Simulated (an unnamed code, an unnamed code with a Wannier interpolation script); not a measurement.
Entries from a set of simulations; values are calculated unless marked as measured.

G0W0 band structure of Al2O3 (Corundum). The structure is trigonal, space group R-3c (No. 167). The conventional cell has a = 4.760 Å, b = 4.760 Å, c = 12.996 Å, α = 90.00°, β = 90.00°, γ = 120.00°. Nearest to Al lie 6 O at 1.85 to 1.97 Å. Nearest to O lie 4 Al at 1.85 to 1.97 Å. Farther neighbours and most contacts between anions are not listed. The calculation used DFT, PBE, plane waves, PAW (and 3 further levels or steps) in the unnamed code and the unnamed code with a Wannier interpolation script 0.2.0, with cutoff 420 eV, 4×4×4 k-mesh, smearing width 0.02 eV, default PAW in one of its runs. The PBE gap is 6.22 eV, the G0W0 gap over the zone is 8.91 eV, direct and the least direct G0W0 gap, in the model is 8.91 eV. The GW settings are 4×4×4 mesh, 354 empty bands, screening to 150 eV. The known limits are not at the basis limit. The Wannier model follows the PBE bands to under 1 meV r.m.s. near the gap. The G0W0 gap over the zone is 8.91 eV, direct, from Γ to Γ; on the mesh alone it is 8.91 eV, nearly the same. The cell and positions come from the Crystallography Open Database and are kept as given unless a step says otherwise. Bands and cutoff are finite, so the gap is not at the basis limit. The miss can reach some tenths of an eV and take either sign; the mesh is an error of its own. Above the frozen window of the model the interpolated levels need not meet the computed ones, even at points of the mesh.

```xyz
10
Lattice="2.3803 1.3742 4.3319 -2.3803 1.3742 4.3319 0.0000 -2.7485 4.3319" Properties=species:S:1:pos:R:3 pbc="T T T"
Al    0.0000    0.0000    4.5765
Al    0.0000    0.0000    1.9213
Al    0.0000    0.0000    8.4191
Al    0.0000    0.0000   11.0743
O    -0.9203    1.3742    7.5808
O    -0.7300   -1.4841    7.5808
O     1.6503    0.1099    7.5808
O     0.9203   -1.3742    5.4148
O     0.7300    1.4841    5.4148
O    -1.6503   -0.1099    5.4148
```

Wall times in the study that this comes from, which may hold more runs than are used here (unnamed code, PBE, Al2O3, 10 atoms, k-mesh 4×4×4, cutoff 420 eV), all on 1 × NVIDIA H100 80GB HBM3 (shared by up to 3 runs) with 3 threads of AMD EPYC 7R13 (Zen 3), shared host:

| run | empty bands | screening cutoff | frequencies | wall time |
| --- | --- | --- | --- | --- |
| SCF and bands | – | – | – | 9 s |
| SCF and Wannier overlaps | – | – | – | 25 s |
| G0W0 | 354 | 150 eV | contour deformation | 18 s |

[Paths, hosts, dates, memory and timing lines, banners, echoed tables and standing remarks are left out of the program output.]

[Logs are printed without paths, hosts, clocks, repeated set-up lines and the standing remarks that a program may print on its own settings, such as how far it seeks lower states.]

[Runs of the session that timed out or met a known fault of the program may be left out.]

[Hosts, paths, dates, database ids (printed as entryN), source tags and the programs' standing remarks are cut or masked in the printed files.]
